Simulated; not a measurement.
# P_i (4-fold void) (0) in a 72-atom cell of ZnP2O6 (C2/c), part 2 of 2

Wanted: the geometry of P_i (4-fold void) at charge 0 in ZnP2O6 (C2/c), and the states that it brings. We take a cell of 72 host atoms with 1 P put in.

Plane-wave PAW DFT, PBEsol; relaxation and single points of a defect supercell.

So far: The starting structure; Geometry, PBEsol.

## Step 2: Geometry, PBEsol (continued)

Level of this step: plane-wave PAW DFT, PBEsol; relaxation of all atoms of a defect supercell.

Step by step:

| step | energy less that of the first step (eV) | largest force component (eV/Å) |
| --- | --- | --- |
| 1 | 0.0000 | 5.7945 |
| 2 | -2.1849 | 3.1678 |
| 3 | -3.7166 | 0.5943 |
| 4 | -4.0780 | 0.5141 |
| 5 | -4.2375 | 0.7957 |
| 6 | -4.4682 | 0.8585 |
| 7 | -4.7317 | 0.6503 |
| 8 | -4.9591 | 0.7195 |
| 9 | -5.1194 | 0.4772 |
| 10 | -5.2309 | 0.5888 |
| 11 | -5.2450 | 0.4462 |
| 12 | -5.2430 | 0.3164 |
| 13 | -5.3001 | 0.1463 |
| 14 | -5.3056 | 0.1098 |
| 15 | -5.3085 | 0.0471 |
| 16 | -5.3087 | 0.0136 |
| 17 | -5.3087 | 0.0136 |

Relaxation step 12 was tried and not accepted.

The atoms that moved most (Å, from the sites as typed, ahead of the random displacement, the mean shift of all atoms taken out):

| atom | dx | dy | dz | length |
| --- | --- | --- | --- | --- |
| P73 | 0.076 | 0.639 | -0.962 | 1.157 |
| O35 | -0.586 | -0.175 | 0.071 | 0.615 |
| O40 | 0.369 | 0.037 | -0.101 | 0.384 |
| Zn8 | 0.270 | -0.070 | -0.262 | 0.382 |
| O71 | -0.164 | -0.320 | -0.104 | 0.374 |
| P19 | -0.216 | -0.270 | -0.026 | 0.347 |
| O47 | 0.132 | 0.130 | 0.251 | 0.312 |
| O63 | -0.093 | -0.277 | -0.078 | 0.302 |

The largest force component ends at 0.0136 eV/Å, within the tolerance of 0.02 eV/Å. The energy fell by 5.31 eV, counted from the randomly displaced start.

Neighbours of P73 at the end:

| atom | distance (Å) |
| --- | --- |
| O35 | 1.812 |
| Zn8 | 2.189 |
| O47 | 2.283 |
| O41 | 2.690 |
| P19 | 2.773 |
| O55 | 2.921 |
| O63 | 2.934 |
| O66 | 3.128 |
| O59 | 3.161 |
| O40 | 3.187 |

Among the atoms that came to bonding distance: O35–P73 1.81 Å (from 2.29).

## Step 3: Single point on the relaxed structure

Defect states can disperse in a cell of this size, so the energy is taken again at a 2×2×2 shifted mesh, on the relaxed structure. This run also reports how far each state near the gap is spread, and the spin density at the nuclei.

The sampling is now a 2×2×2 shifted mesh.

Input file q0_M1.point/input.yaml:

```yaml
crystal:
  checkpoint: "../q0_M1.relax.run"
  host: checkpoint
basis:
  ecutwfc: 420
  xc_grid: 2
hamiltonian:
  xc: pbesol
kpoints:
  mp_grid: { grid: [2, 2, 2], shift: [0.5, 0.5, 0.5] }
magnetization:
  spin_polarized: true
  initial_magnetization: 1
  spin_locking: { lock_magnetization: hard }
scf:
  occupations: { method: fermi_dirac, width: 0.01 }
  max_iter: 60
output:
  forces: true
  eigenvalues: true
  charged_corrections:
    epsilon: [2.92, 3.0, 2.95]
    static_epsilon: [[6.07, 0.0, -0.33], [0.0, 7.97, 0.0], [-0.33, 0.0, 7.91]]
    defect_position: [0.968488, 0.281512, 0.218488]
  eigenstates: { localisation: true }
  populations: true
  efg: {}
  band_densities: [{ bands: [v1, v1] }, { bands: [c1, c1] }]
  write_density: true
  write_potential: true
  volumetric_format: npy
checkpoint:
  read: "../q0_M1.relax.run"
  write: "../q0_M1.point.run"
  compress: false
  write_wavefunctions: false
  write_every: 100000
```

On the command line:

```console
> dft run input.yaml --threads 4 --pin off --max-ram 7536MiB --backend cpu --events-out ev --progress --plain --runs-dir out
```

Numbers of over 12 decimals in the logs are rounded to 6 here.

What it wrote:

```text
[...]
crystal.checkpoint: the structure is that of <dir>, a `relax` run, at its step 17: its result, under pbesol at a charge of 0 e; 73 atoms read, 0 with a starting moment; crystal.structure_sha256 for this input is
[...]
Crystal: 73 atoms, lattice volume = 823.122 Å³
Basis set: ecut = 420 eV, 16069 PW (Γ), exchange–correlation on 144×128×180 points (8 copies of the dense FFT grid, shifted against one another)
Bands: 308, of which v1, the nominal top of the filled ones, is band 235 counted from 1 (234 counted from 0)
Symmetry: 1 space group operations
[...]
k-points: 4 of 8 (time reversal used)
[...]
Starting moments: Σ|m| = 1 μB on 73 of 73 sites; this step starts from the density that it was given
[...]
SCF iter   6: F=-65771.075130 eV  HF=-65771.075130 eV  |F-HF|=1.06e-9  |Δ(HF+E_count)|=   2.28e-8  Δρ=7.22e-7 (↑7.18e-7 ↓7.22e-7)  dr2=1.59e-8  dr2_m=1.32e-10  M=1.000 μB ∫|m|=1.074 μB  ethr=2.13e-11  ⟨swp⟩=11.5  Hψ=14880  notcnv=0
SCF 1 converged in 6 iterations: F = -65771.075130 eV  dr2 = 1.59e-8
[...]
SCF converged after 6 iterations
Stability checked in part: among states of this total moment the steps that led to this state did not find it unstable. No probe was made; neither looks for a lower state of another moment (fixed_total_moment; see scf.lower_state_search)
Magnetization: 1.0000 μB (235.0000 up, 234.0000 down)
Absolute magnetization: 1.0778 μB (∫|ρ↑−ρ↓|, with the PAW one-centre terms)
[...]
Per-site moments (μB) at R_I (Å): [(4.5807349143665954e-5, 0.824794), (2.0345515129634697e-6, 0.822223), (3.489903280248557e-6, 0.820539), [... 70 left out ...]
Free energy (F): -65771.075130 eV
[...]
Internal energy: -65771.075130 eV  (E = F + TS)
E sigma→0 (E₀):  -65771.075130 eV
Fermi energy:    8.422362 (↑ 8.827325, ↓ 8.195519) eV
[...]
--- Forces (eV/Å), atoms counted from 1 ---
  atom   1  Zn     0.00294128     0.00026694     0.00005011
  atom   2  Zn    -0.00148672    -0.00476155    -0.00157182
  [... 18 atoms left out ...]
  atom  21  P      0.01820724    -0.00760998    -0.00266253
  [... 13 atoms left out ...]
  atom  35  O     -0.01021904     0.00822312    -0.00605884
  [... 1 atom left out ...]
  atom  37  O     -0.00827575     0.00887568    -0.00064467
  [... 3 atoms left out ...]
  atom  41  O      0.00190893    -0.00100595     0.01171856
  [... 5 atoms left out ...]
  atom  47  O     -0.00167519     0.01140910     0.00827941
  [... 2 atoms left out ...]
  atom  50  O     -0.00111865     0.00008872    -0.00388096
  [... 4 atoms left out ...]
  atom  55  O      0.00488814    -0.00189893    -0.00319584
  [... 3 atoms left out ...]
  atom  59  O      0.00015199     0.00004654     0.00272948
  [... 3 atoms left out ...]
  atom  63  O      0.00473970     0.00189541     0.00903213
  [... 9 atoms left out ...]
  atom  73  P     -0.01304978     0.00284857     0.00318099
  max |Σ_I F_I| component: 2.69e-5 eV/Å
--- PAW observables at the nuclei: V_zz in 10²¹ V/m², potentials from the cell's mean, atoms counted from 1 ---
  [... 40 lines on atoms farther from the defect left out ...]
  atom  21  P  V_zz =    -6.878295   η = 0.2920   by run symmetry: allowed
            electrostatic potential = -1489.144291 V   contact ρ = 15949.616874 e/Å³   contact ρ_s (e/Å³): all electrons +0.000217, valence +0.000194
  [... 26 lines on atoms farther from the defect left out ...]
  atom  35  O  V_zz =    -9.124717   η = 0.9243   by run symmetry: allowed
[...]
atom  37  O  V_zz =    +9.870905   η = 0.2083   by run symmetry: allowed
[...]
atom  41  O  V_zz =    +9.344062   η = 0.4835   by run symmetry: allowed
[...]
atom  47  O  V_zz =    +8.810784   η = 0.4067   by run symmetry: allowed
[...]
atom  50  O  V_zz =   +13.948160   η = 0.3257   by run symmetry: allowed
[...]
atom  55  O  V_zz =   +14.322449   η = 0.2748   by run symmetry: allowed
[...]
atom  59  O  V_zz =   +14.269230   η = 0.2819   by run symmetry: allowed
[...]
atom  63  O  V_zz =   +13.496842   η = 0.3944   by run symmetry: allowed
[...]
atom  73  P  V_zz =   +22.406538   η = 0.8522   by run symmetry: allowed
[...]
--- Band table (eV; the first three rows and the last of 8) ---
[...]
[... further k-points left out ...]
--- Löwdin populations: 73 sites ---
  site symbol       q [e]    m [muB]
     0     Zn     10.4752    -0.0001
     1     Zn     10.4794    -0.0000
  [... 18 atoms left out ...]
    20      P      2.8314     0.0001
  [... 13 atoms left out ...]
    34      O      6.6773     0.0240
  [... 1 atom left out ...]
    36      O      6.8691     0.0001
  [... 3 atoms left out ...]
    40      O      6.8809     0.0373
  [... 5 atoms left out ...]
    46      O      6.8403     0.0113
  [... 2 atoms left out ...]
    49      O      6.7152    -0.0000
  [... 4 atoms left out ...]
    54      O      6.7117     0.0119
  [... 3 atoms left out ...]
    58      O      6.7160     0.0013
  [... 3 atoms left out ...]
    62      O      6.7069     0.0034
  [... 9 atoms left out ...]
    72      P      5.0742     0.8606
  spilling = 0.015327 (of n_electrons = 469.000000)
--- Band densities, each state counted as filled ---
  window                                       electrons  max residual (eV)  cut levels
  bands: [v1, v1]                    1.000000 + 1.000000             5.0e-4           0
  bands: [c1, c1]                    1.000000 + 1.000000             2.5e-4           0
```

The job ended after 3.8 min (4 threads of Arm Neoverse V1, shared host; peak memory 5.1 GiB).

Under PBEsol at a 2×2×2 shifted mesh the largest force component on this structure is 0.02 eV/Å.

From eigenstates.tsv, first k-point; energies on the run's zero. The participation number counts the atoms that a state is spread over, of 73; bands count from 0.

| spin | band | energy (eV) | occupation | participation | largest share on | share |
| --- | --- | --- | --- | --- | --- | --- |
| down | 228 | 4.465 | 1.00 | 34.2 | O30 | 0.07 |
| down | 229 | 4.497 | 1.00 | 36.4 | O33 | 0.06 |
| down | 230 | 4.534 | 1.00 | 25.4 | O69 | 0.09 |
| down | 231 | 4.543 | 1.00 | 30.8 | Zn6 | 0.08 |
| down | 232 | 4.743 | 1.00 | 10.7 | O47 | 0.21 |
| down | 233 | 7.334 | 1.00 | 3.8 | P73 | 0.46 |
| down | 234 | 9.066 | 0.00 | 2.7 | P73 | 0.60 |
| down | 235 | 9.872 | 0.00 | 65.5 | Zn4 | 0.04 |
| down | 236 | 10.907 | 0.00 | 40.2 | P73 | 0.08 |
| down | 237 | 11.126 | 0.00 | 41.8 | Zn4 | 0.09 |
| down | 238 | 11.250 | 0.00 | 48.1 | Zn2 | 0.05 |
| up | 229 | 4.493 | 1.00 | 38.9 | O33 | 0.05 |
| up | 230 | 4.525 | 1.00 | 25.4 | O33 | 0.09 |
| up | 231 | 4.535 | 1.00 | 31.6 | Zn6 | 0.07 |
| up | 232 | 4.628 | 1.00 | 18.9 | O47 | 0.16 |
| up | 233 | 7.132 | 1.00 | 3.8 | P73 | 0.46 |
| up | 234 | 7.788 | 1.00 | 2.4 | P73 | 0.63 |
| up | 235 | 9.855 | 0.00 | 65.9 | Zn4 | 0.04 |
| up | 236 | 10.816 | 0.00 | 21.3 | P73 | 0.17 |
| up | 237 | 11.106 | 0.00 | 41.7 | Zn4 | 0.09 |
| up | 238 | 11.225 | 0.00 | 45.7 | P11 | 0.04 |
| up | 239 | 11.313 | 0.00 | 40.5 | Zn3 | 0.09 |

Under PBEsol at the first k-point of a 2×2×2 shifted mesh, the highest filled state is spin up, spread over 2 of 73 atoms, and the lowest empty one, 1.28 eV above it, is spin down, spread over 3 of 73 atoms.

Valence electrons by atom (Löwdin), nearest atoms first, with the excess over far atoms of the same element, which can also hold differences between inequivalent host sites (the log counts sites from 0):

| atom | distance from the centre (Å) | electrons | excess |
| --- | --- | --- | --- |
| P73 | 1.16 | 5.074 | 2.243 |
| O59 | 2.20 | 6.716 | -0.114 |
| O37 | 2.37 | 6.869 | 0.039 |
| O35 | 2.46 | 6.677 | -0.153 |
| O63 | 2.57 | 6.707 | -0.123 |
| O47 | 2.72 | 6.840 | 0.010 |
| O41 | 2.74 | 6.881 | 0.051 |
| P21 | 2.80 | 2.831 | 0.001 |

The largest moments in the atoms' spheres: P73 0.22, O41 0.03, O35 0.02, O55 0.01, O47 0.01, O66 0.01 μB.

Isotropic hyperfine couplings from the contact spin densities (Fermi contact term with core polarisation, no dipolar part), the largest:

| atom | isotope | distance from the centre (Å) | contact spin density (e/Å³) | A (MHz) |
| --- | --- | --- | --- | --- |
| P73 | 31P | 1.16 | 0.772 | 207.3 |
| P19 | 31P | 3.04 | 0.340 | 91.3 |
| P15 | 31P | 3.58 | 0.212 | 56.9 |
| O41 | 17O | 2.74 | 0.598 | -53.7 |
| Zn8 | 67Zn | 3.29 | -1.27 | -52.6 |
| O47 | 17O | 2.72 | 0.423 | -38.0 |
| O55 | 17O | 2.88 | 0.324 | -29.1 |
| O35 | 17O | 2.46 | 0.307 | -27.6 |
| O66 | 17O | 4.07 | 0.139 | -12.5 |
| O63 | 17O | 2.57 | 0.0740 | -6.6 |

Spin density in the ac plane at fractional y = 0.282, through the centre, with atoms of P and O within 0.45 Å of it.

Ten even steps from '0' (-1.03 × 1e-2 e/Å³) to '9' (3.87 × 1e-2 e/Å³), each cell a mean:
```
22222222222222222222222222222
22222222222222222222222222222
22222222222222222222222222222
22222222222222222222222222222
22222222222222222222222222222
22222222222222222222222222222
22222222222222222222222222222
22222222222222222222222222222
22222222222222222222222222222
22222222222222222222222222222
22222222222222222222222222222
22222222222222222222222222222
32222222222222222222222222223
32222222222222222222222222222
22222222222222222236322333222
22222222222222222228922465322
22222222222222222222322589621
23322222222222222222222479820
13432222222222222222222245530
12322222222222222222222222221
12222222222222222222222222221
22222222222222222222222222222
22222222222222222222222222222
22222222222222222222222222222
```
Columns run along a (10.2 Å), rows up along c (13.2 Å). Atoms in or near the plane, at fractional coordinates: P at (0.95, 0.47), P at (0.94, 0.95), O at (0.65, 0.36), O at (0.66, 0.84), O at (0.53, 0.05), O at (0.51, 0.55).

Electrostatic potential energy in the ac plane at fractional y = 0.282, through the centre, with atoms of P and O within 0.45 Å of it. With pseudopotentials it is smooth inside the atoms' cores, unlike the true potential.

Values in eV, 13 rows by 16 columns, each cell a mean:
```
 -9   8   9   9  10  11  11   9  -2 -22 -10   7  10   3 -21 -31
 -1   8  10   7   5  10  12  12  10  -6 -26  -4  11  11   9   2
 12  12  11   8 -11  -1  12  12  12  10  -6  -6  10  12  12  12
 13  12  11   8   8   9  12  13  13  12  12  11  11  12  12  12
 12  12  11   7   5   7  10   4   8  12  12  12  10  -3   1  11
  9  11  11  11   9   9   8 -12 -24   3  10  11  10  -2 -18  -2
 -8   8  10  10  11  11  10   6 -11 -20   0   9  11   3 -24 -31
-17   5   9   8   9  11  12  11   7 -10 -16   4  11  11   7  -7
  6   9  11   7  -6   6  12  12  12   3 -20 -13  10  11   9   9
  9  11  11  10   4   5  12  13  13  12  11  10  11  11   9   6
 11  12  11   7   6   9  11  12  12  12  12  12  11  11  12  11
 12  12  12  10   7   7   9  -3 -10   8  12  11   7  -9   4  11
  7  11  11  11  11  10  10   2 -21 -13   6  10   9  -5 -21 -10
```
Columns run along a (10.2 Å; values clipped at the 3rd and 97th percentile), rows up along c (13.2 Å). Atoms in or near the plane, at fractional coordinates: P at (0.95, 0.47), P at (0.94, 0.95), O at (0.65, 0.36), O at (0.66, 0.84), O at (0.53, 0.05), O at (0.51, 0.55).

Valence density in the ac plane at fractional y = 0.282, through the centre, with atoms of P and O within 0.45 Å of it. It is the smooth field of the valence electrons, not physical close to the nuclei.

Ten steps, logarithmic in the rise over the least value, from '_' (0.0 e/Å³) to '@' (6.1 e/Å³), each cell a mean:
```
==----::........::::........--==++++==--::....::--========
**==--::..::::::......____....--==****++--::....::--==++**
**++==::::::--==--::..______..::==##%%%%**--..____..--==**
++++==::::--++****++--..______..--**@@@@%%++--..____..::--
::::::....::==**%%##++::________..--**##%%**--..________..
______......::==++++==--..__________..::----::..__________
______....::::::::::::....________________........________
______..::--====--::....::::..____________..::--==--::____
________..::======--::--==++++==::________..--++####++--..
..________..::::--::::--++%%%%%%++::..______::==**####++--
::....______....::....::--**%%%%##==::..__....::==****++==
==--::..........::::....::--++****++--::......::--========
++==--::........::::::......--==++++==--::......::--==++**
##**==::....::::........__....--++****++--..____..::--++##
####**--::::------::..________::++%%@@@@##==..____..::--**
==++++--::--++****++--..______..--**@@@@@@**--........::--
::::::::..::==**####++::__________::==****++--::::::----::
--::........::--++++==--..__________....::::......::--====
--::......::::::::::::....____________________......::----
::::......--====--::..........____________..::::::......::
....____..::--====--::::--==++==::..______::==++++==::....
__________..::------::::==##%%%%**--..____..==**####++--..
::....______....::::....--**%%@@%%**--..__..::==******==--
----::..........::........--++####**==::....::--==++++====
```
Columns run along a (10.2 Å), rows up along c (13.2 Å). Atoms in or near the plane, at fractional coordinates: P at (0.95, 0.47), P at (0.94, 0.95), O at (0.65, 0.36), O at (0.66, 0.84), O at (0.53, 0.05), O at (0.51, 0.55).

## Step 4: What came out

```json
{
  "charge": "0",
  "total moment": "1.00 μB, locked in the input",
  "energy gained in the first finished relaxation of this state as set up": "5.31 eV, from the start as set up",
  "largest displacement from the places given at the start": "1.16 Å",
  "neighbours of P73": "O 1.81, Zn 2.19, O 2.28, O 2.69, P 2.77, O 2.92, O 2.93 Å",
  "highest filled state at the first k-point": "spin up, spread over 2 of 73 atoms",
  "lowest empty state at the first k-point": "1.28 eV above it, spin down, spread over 3 of 73 atoms",
  "largest contact hyperfine coupling": "207 MHz (31P, P73)"
}
```

**Reading.** At charge 0 the cell relaxes by 5.31 eV from its start (a figure that depends in part on that start) in its first finished relaxation; after the last one (PBEsol) atoms stand up to 1.16 Å from the places given at the start; at the first k-point the highest filled state is spread over 2 of 73 atoms and the lowest empty one lies 1.28 eV above it. The energy fell by 5.309 eV from the randomly displaced start; against the sites as typed, P73 ends farthest off, by 1.16 Å, once the mean shift is taken out. P73 ends 1.16 Å from where it was put, so the defect's name tells the start alone. What this leaves open: PBEsol makes the gap too small and tends to spread out bound carriers.

[Logs are printed without paths, hosts, clocks, repeated set-up lines and the standing remarks that a program may print on its own settings, such as how far it seeks lower states.]

[Hosts, paths, dates, database ids (printed as entryN), source tags and the programs' standing remarks are cut or masked in the printed files.]

[A defect's name tells the site on which it was built; relaxed atoms can leave that site.]

[For some hosts the program warned that the k-mesh of the response run may be too coarse for force constants and the static dielectric constant; such warnings are not shown here.]
